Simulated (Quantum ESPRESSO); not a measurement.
# O K edges of 7 compounds: what sets the onset?

Does the rising O K edge follow the band gap or the bond length? All spectra come from one set-up (Quantum ESPRESSO XSpectra, LDA, full core hole (charged cell), supercells with 5.1 to 6.9 Å between holes, Lorentzian half width 0.4 eV up to 4 eV, rising linearly to 1.75 eV at 25 eV (folded afterwards from narrower runs), without spin-orbit coupling).

## (1) The compounds, by rising edge

| crystal | nearest neighbours | gap on the mesh (eV) | own zero (eV) | rising edge (eV) | area from −2 to 6 eV about the zero | first maximum above the zero (eV) |
| --- | --- | --- | --- | --- | --- | --- |
| CaTiO3 (perovskite at 1598 K, I4/mcm) | 2 Ti at 1.95 Å | 1.86 | 524.4 | 525.1 | 7.4 | 1.4 |
| TiZnO3 (R3c) | 1 Ti at 1.87 Å, 1 Zn at 2.03 Å, 1 Ti at 2.16 Å and 1 Zn at 2.28 Å | 2.84 | 525.3 | 525.1 | 7.7 | 0.3 |
| Nd2SeO2 (P-3m1) | 1 Nd at 2.31 Å and 3 Nd at 2.38 Å | 2.13 | 525.5 | 525.7 | 8.4 | 0.8 |
| Nd2SO2 (P-3m1) | 3 Nd at 2.33 Å and 1 Nd at 2.38 Å | 2.00 | 525.4 | 525.8 | 8.5 | 1.0 |
| KTaO3 (Pm-3m) | 2 Ta at 1.99 Å | 2.13 | 524.7 | 525.8 | 5.1 | 2.1 |
| TaAgO3 (R3c) | 1 Ta at 1.94 Å and 1 Ta at 2.03 Å | 1.95 | 525.1 | 525.8 | 6.4 | 1.7 |
| Nd2O3 (P-3m1) | 6 Nd at 2.68 Å | 3.87 | 525.9 | 526.2 | 9.9 | 1.1 |

The rising edge is where the scaled intensity first reaches 0.6 (total-energy differences plus the lowest empty eigenvalue of the charged cell, less 8.8 eV, the free-atom term for the hole's spin). Curves have a mean of 1 over their first 20 eV. LDA lowers all energies by about 4 eV against PBE.

The spectra, energy from 524.4 eV:

```csv
E (eV),CaTiO3,TiZnO3,Nd2SeO2,Nd2SO2,KTaO3,TaAgO3,Nd2O3
-2.0,0.07,0.07,0.06,0.06,0.06,0.06,0.06
-0.5,0.15,0.15,0.10,0.10,0.11,0.11,0.10
1.0,0.97,1.14,0.38,0.37,0.40,0.40,0.25
2.5,0.69,0.68,0.95,0.98,1.44,1.65,2.11
4.0,1.53,1.57,1.60,1.54,0.78,1.16,1.72
5.5,1.48,1.33,1.82,1.97,0.84,0.86,1.39
7.0,0.72,0.84,1.09,1.03,1.69,1.52,1.77
8.5,0.85,1.08,0.87,0.86,2.18,1.81,0.80
10.0,1.02,1.28,0.93,0.85,1.32,1.19,0.82
11.5,1.02,1.06,0.97,0.93,1.08,0.87,0.55
13.0,1.31,1.33,0.97,0.92,1.12,1.04,0.62
14.5,1.21,0.97,0.83,0.85,0.81,0.84,0.69
16.0,0.75,0.71,0.78,0.76,0.51,0.62,0.76
17.5,0.67,0.66,0.80,0.80,0.49,0.62,0.72
19.0,0.73,0.56,0.77,0.78,0.65,0.64,0.84
20.5,0.84,0.47,0.76,0.76,0.83,0.72,0.86
22.0,0.76,0.52,0.75,0.73,0.74,0.72,0.83
23.5,0.63,0.60,0.74,0.74,0.52,0.62,0.74
25.0,0.52,0.64,0.72,0.73,0.42,0.56,0.60
26.5,0.51,0.69,0.69,0.72,0.45,0.56,0.50
28.0,0.56,0.72,0.67,0.72,0.59,0.59,0.47
29.5,0.60,0.71,0.64,0.70,0.72,0.62,0.51
31.0,0.63,0.74,0.63,0.66,0.81,0.70,0.58
```

## (2) Reading

The rising edge spans 1.1 eV, from CaTiO3 (perovskite at 1598 K, I4/mcm) to Nd2O3 (P-3m1). Its correlation with the gap is weak (r = +0.34, slope +0.19 eV per eV), and that with the nearest distance moderate (r = +0.72). The zeros themselves follow the gap with a slope of +0.51 (r = +0.69). The curves also reach 0.6 at different heights above their zeros (-0.2 to 1.2 eV), depending on how much absorber p character the lowest empty bands hold. Predicting each rising edge from a line through the other rows misses by 0.5 eV on average, against 0.4 eV for the others' mean, so the gap is little or no better a guide than the mean. Farthest from the straight line in the gap is TiZnO3 (R3c) (-0.6 eV). With 7 compounds this is a sample, not a law.

The run has no spin polarisation, although Nd can carry a moment. Lanthanide 4f electrons are frozen in the core. Lifetime broadening is put in by hand, and intensities beyond about 20 eV depend on it. Some cells keep the holes under 6.5 Å apart, so shapes are probably not fully converged. CaTiO3 (perovskite at 1598 K, I4/mcm) and Nd2O3 (P-3m1) have several inequivalent sites of the absorber; only the listed one is shown, while a measurement adds them all. The structures are entries of the Crystallography Open Database and the Materials Project (computed), used as given.

Measured cost of this study's runs, whether or not they are used above (LDA), on shared hosts:

| program | run | formula | atoms | k-mesh | cutoff | core hole | hardware | runs | wall time |
| --- | --- | --- | --- | --- | --- | --- | --- | --- | --- |
| Quantum ESPRESSO's pw.x | SCF | KTaO3 | 5 to 10 | 5×5×5 to 7×7×7 | 50 Ry | various | 4 MPI ranks of Intel Xeon Platinum 8488C (Sapphire Rapids) | 4 | 13 to 38 s each |
| Quantum ESPRESSO's ld1.x | pseudopotential | KTaO3 | 10 | – | – | FCH | 1 thread of Intel Xeon Platinum 8488C (Sapphire Rapids) | 1 | 0.79 s |
| Quantum ESPRESSO's xspectra.x | absorption spectrum | KTaO3 | 10 | 6×6×6 | 50 Ry | FCH | 4 MPI ranks of Intel Xeon Platinum 8488C (Sapphire Rapids) | 1 | 2.6 min |
| Quantum ESPRESSO's pw.x | SCF | Nd2SO2; CaTiO3 | 5 to 15 | 3×3×3 to 7×7×7 | 50 Ry to 52 Ry | various | 4 MPI ranks of Arm Neoverse V2 | 7 | 21 s to 2.5 min each |
| Quantum ESPRESSO's ld1.x | pseudopotential | Nd2SO2; CaTiO3 | 10 to 15 | – | – | FCH | 1 thread of Arm Neoverse V2 | 2 | 0.61 to 0.62 s each |
| Quantum ESPRESSO's xspectra.x | absorption spectrum | Nd2SO2; CaTiO3 | 10 to 15 | 4×4×4 to 6×6×6 | 50 Ry to 52 Ry | FCH | 4 MPI ranks of Arm Neoverse V2 | 2 | 2.6 to 3.5 min each |
| Quantum ESPRESSO's pw.x | SCF | TaAgO3; Nd2O3 | 5 to 15 | 4×4×4 to 8×8×5 | 50 Ry | various | 4 MPI ranks of AMD EPYC 9R14 (Zen 4) | 7 | 17 s to 2.2 min each |
| Quantum ESPRESSO's ld1.x | pseudopotential | TaAgO3; Nd2O3 | 10 to 15 | – | – | FCH; HCH | 1 thread of AMD EPYC 9R14 (Zen 4) | 4 | 0.82 to 0.96 s each |
| Quantum ESPRESSO's xspectra.x | absorption spectrum | TaAgO3; Nd2O3 | 10 to 15 | 4×4×4 to 6×6×6 | 50 Ry | FCH | 4 MPI ranks of AMD EPYC 9R14 (Zen 4) | 2 | 2.7 to 3.2 min each |
| Quantum ESPRESSO's pw.x | SCF | Nd2SeO2 | 5 to 15 | 3×3×3 to 8×8×4 | 50 Ry | various | 4 MPI ranks of Arm Neoverse V1 | 4 | 27 to 85 s each |
| Quantum ESPRESSO's ld1.x | pseudopotential | Nd2SeO2 | 15 | – | – | FCH | 1 thread of Arm Neoverse V1 | 1 | 0.65 s |
| Quantum ESPRESSO's xspectra.x | absorption spectrum | Nd2SeO2 | 15 | 4×4×3 | 50 Ry | FCH | 4 MPI ranks of Arm Neoverse V1 | 1 | 2.8 min |
| Quantum ESPRESSO's pw.x | SCF | TiZnO3 | 10 | 5×5×5 to 6×6×6 | 52 Ry | various | 4 MPI ranks of AMD EPYC 9R45 (Zen 5) | 3 | 39 s to 2.1 min each |
| Quantum ESPRESSO's ld1.x | pseudopotential | TiZnO3 | 10 | – | – | FCH; HCH | 1 thread of AMD EPYC 9R45 (Zen 5) | 2 | 0.79 to 0.81 s each |
| Quantum ESPRESSO's xspectra.x | absorption spectrum | TiZnO3 | 10 | 6×6×6 | 52 Ry | FCH | 4 MPI ranks of AMD EPYC 9R45 (Zen 5) | 1 | 3.3 min |

Each time is that of one step. Some steps read the files of earlier runs, which need not all be listed here.

[Logs are printed without paths, hosts, clocks, repeated set-up lines and the standing remarks that a program may print on its own settings, such as how far it seeks lower states.]

[Hosts, paths, dates, database ids (printed as entryN), source tags and the programs' standing remarks are cut or masked in the printed files.]

[This study's Quantum ESPRESSO runs used version 7.5.]
